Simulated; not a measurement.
## EuAl2Ga2: the Hubbard U worked by hand

Given the printed responses of EuAl2Ga2, obtain U by hand and check it against the program.

Method: PBE, U by linear response; plane waves, U on orthogonalised atomic orbitals unless named otherwise, collinear spin, no spin–orbit coupling.

### Step 1. The starting structure

Symmetry: I4/mmm, No. 139, tetragonal system. Conventional cell: a = 4.272 Å, b = 4.272 Å, c = 10.961 Å, α = 90.00°, β = 90.00°, γ = 90.00°. Eu has 8 Ga at 3.27 Å and 8 Al at 3.47 Å nearest. Al has 4 Ga at 2.60 Å and 4 Al at 3.02 Å and 4 Eu at 3.47 Å nearest. Nearest to Ga lie 1 Ga at 2.50 Å and 4 Al at 2.60 Å and 4 Eu at 3.27 Å. Farther neighbours are not listed.

Coordinates:

```cif
data_structure
_symmetry_space_group_name_H-M 'I4/mmm'
_symmetry_Int_Tables_number 139
_cell_length_a 4.2723
_cell_length_b 4.2723
_cell_length_c 10.9612
_cell_angle_alpha 90.000
_cell_angle_beta 90.000
_cell_angle_gamma 90.000
_cell_volume 200.07
loop_
_atom_site_label
_atom_site_type_symbol
_atom_site_symmetry_multiplicity
_atom_site_Wyckoff_symbol
_atom_site_fract_x
_atom_site_fract_y
_atom_site_fract_z
_atom_site_occupancy
Eu1 Eu 2 a 0.00000 0.00000 0.00000 1
Al1 Al 4 d 0.00000 0.50000 0.25000 1
Ga1 Ga 4 e 0.50000 0.50000 0.11412 1
```

The cell comes from a database of computed structures, and need not be the one that the compound takes in experiment.

### Step 2. The response run

Input file input.yaml:

```yaml
crystal:
  lattice:
    - [-2.136152074, 2.136152074, 5.480605518]
    - [2.136152074, -2.136152074, 5.480605518]
    - [2.136152074, 2.136152074, -5.480605518]
  atoms:
    - { symbol: Eu, position: [0.0, 0.0, 0.0], spin: 7.6 }
    - { symbol: Al, position: [0.75, 0.25, 0.5] }
    - { symbol: Al, position: [0.25, 0.75, 0.5] }
    - { symbol: Ga, position: [0.61412168, 0.61412168, 0.0] }
    - { symbol: Ga, position: [0.38587832, 0.38587832, 0.0] }
magnetization:
  spin_polarized: true
kpoints:
  mp_grid: { grid: [10, 10, 10] }
hamiltonian:
  xc: pbe
  hubbard:
    sites: [{ species: Eu, l: f, u_eff: linear-response }]
    projectors: ortho-atomic
    lr: { qmesh: [2, 2, 2] }
scf:
  occupations: { method: fermi_dirac, width: 0.1 }
output:
  eigenvalues: true
```

Launch:

```sh
> dft run input.yaml --threads 4 --pin off --max-ram 8192MiB --backend cpu --events-out ev --progress --plain --runs-dir out
```

Numbers of over 12 decimals in the logs are rounded to 6 here.

The log of the run:

```text
[...]
k-point 0 ↑: bands = [... 21 lower, 7.7340, 7.7704, 7.7756, 7.8966, 7.8966, 9.8334, 9.9058, 10.8190, ... 5 higher]
  k-point 1 ↑: bands = [... 21 lower, 7.7295, 7.7390, 7.7739, 7.7800, 7.9389, 9.2917, 9.8241, 10.8046, ... 5 higher]
  k-point 2 ↑: bands = [... 21 lower, 7.7177, 7.7613, 7.7646, 7.7801, 7.9157, 8.6094, 8.6109, 12.2638, ... 5 higher]
  k-point 101 ↓: bands = [... 21 lower, 11.2151, 11.2151, 11.4798, 13.1090, 13.4919, 14.6415, 14.6415, 14.7083, ... 5 higher]
Occupation matrices written to <dir>
[key lines of the parts left out:]
SCF converged after 17 iterations
Magnetization: 7.0963 μB (28.0482 up, 20.9518 down)
Free energy (F): -17409.206085 eV
Fermi energy:    10.326636 eV
```

It took 4.1 min on 4 threads of Arm Neoverse V2, shared host; peak memory 3.8 GiB.

The cell holds one Eu shell, so at each wavevector the bare response χ₀ and the screened one χ are single numbers (electrons per eV of shift):

| q (fractions) | weight | χ₀ | χ |
| --- | --- | --- | --- |
| 0 0 0 | 0.125 | -0.5562 | -0.1162 |
| 0 0 -0.5 | 0.25 | -0.7758 | -0.1151 |
| 0 -0.5 0 | 0.5 | -0.7691 | -0.1152 |
| -0.5 -0.5 -0.5 | 0.125 | -0.7684 | -0.115 |

### Step 3. U from the wavevectors

In the supercell that the mesh stands for, the matrices χ₀ and χ are diagonal in q. The on-site element of χ₀⁻¹ − χ⁻¹ is then the weighted mean of 1/χ₀(q) − 1/χ(q):

| q | 1/χ₀ | 1/χ | difference (eV) | × weight |
| --- | --- | --- | --- | --- |
| 0 0 0 | -1.798 | -8.606 | 6.808 | 0.851 |
| 0 0 -0.5 | -1.289 | -8.688 | 7.399 | 1.850 |
| 0 -0.5 0 | -1.300 | -8.681 | 7.380 | 3.690 |
| -0.5 -0.5 -0.5 | -1.301 | -8.696 | 7.394 | 0.924 |

The sum is U = 7.32 eV.

### Step 4. What came out

| Quantity | Value |
| --- | --- |
| U by hand | 7.32 eV |
| the program's plain matrix element | 7.32 eV |
| the U that it reports | 7.33 eV |

The hand sum gives 7.32 eV against the program's plain element of 7.32 eV. The point q = 0 alone, where all images are shifted together, would give 6.81 eV. Inverting the averaged responses instead, 1/⟨χ₀⟩ − 1/⟨χ⟩ = 7.33 eV, leaves out how a shift on one site moves its neighbours. U belongs to the state on which the response was measured and to the projectors (ortho-atomic); the state printed in the log is the closing SCF at the computed U.

1 further run of the session is left out of this account and of its counts and ranges: runs hit by known faults of a program or its files, repeats, responses too ill-conditioned to give a U, cells squeezed past sense, harmless faults, or fits whose shells could not be counted again from the structure.

[Logs and program files are shortened in this print: banners, set-up blocks, solver, clock and traceback lines can be left out without a mark of their own.]

[Logs are printed without paths, hosts, clocks, repeated set-up lines and the standing remarks that a program may print on its own settings, such as how far it seeks lower states.]

[Hosts, paths, dates, database ids (printed as entryN), source tags and the programs' standing remarks are cut or masked in the printed files.]

[Where a cell is said to come from a database of computed structures, the database is the Materials Project.]
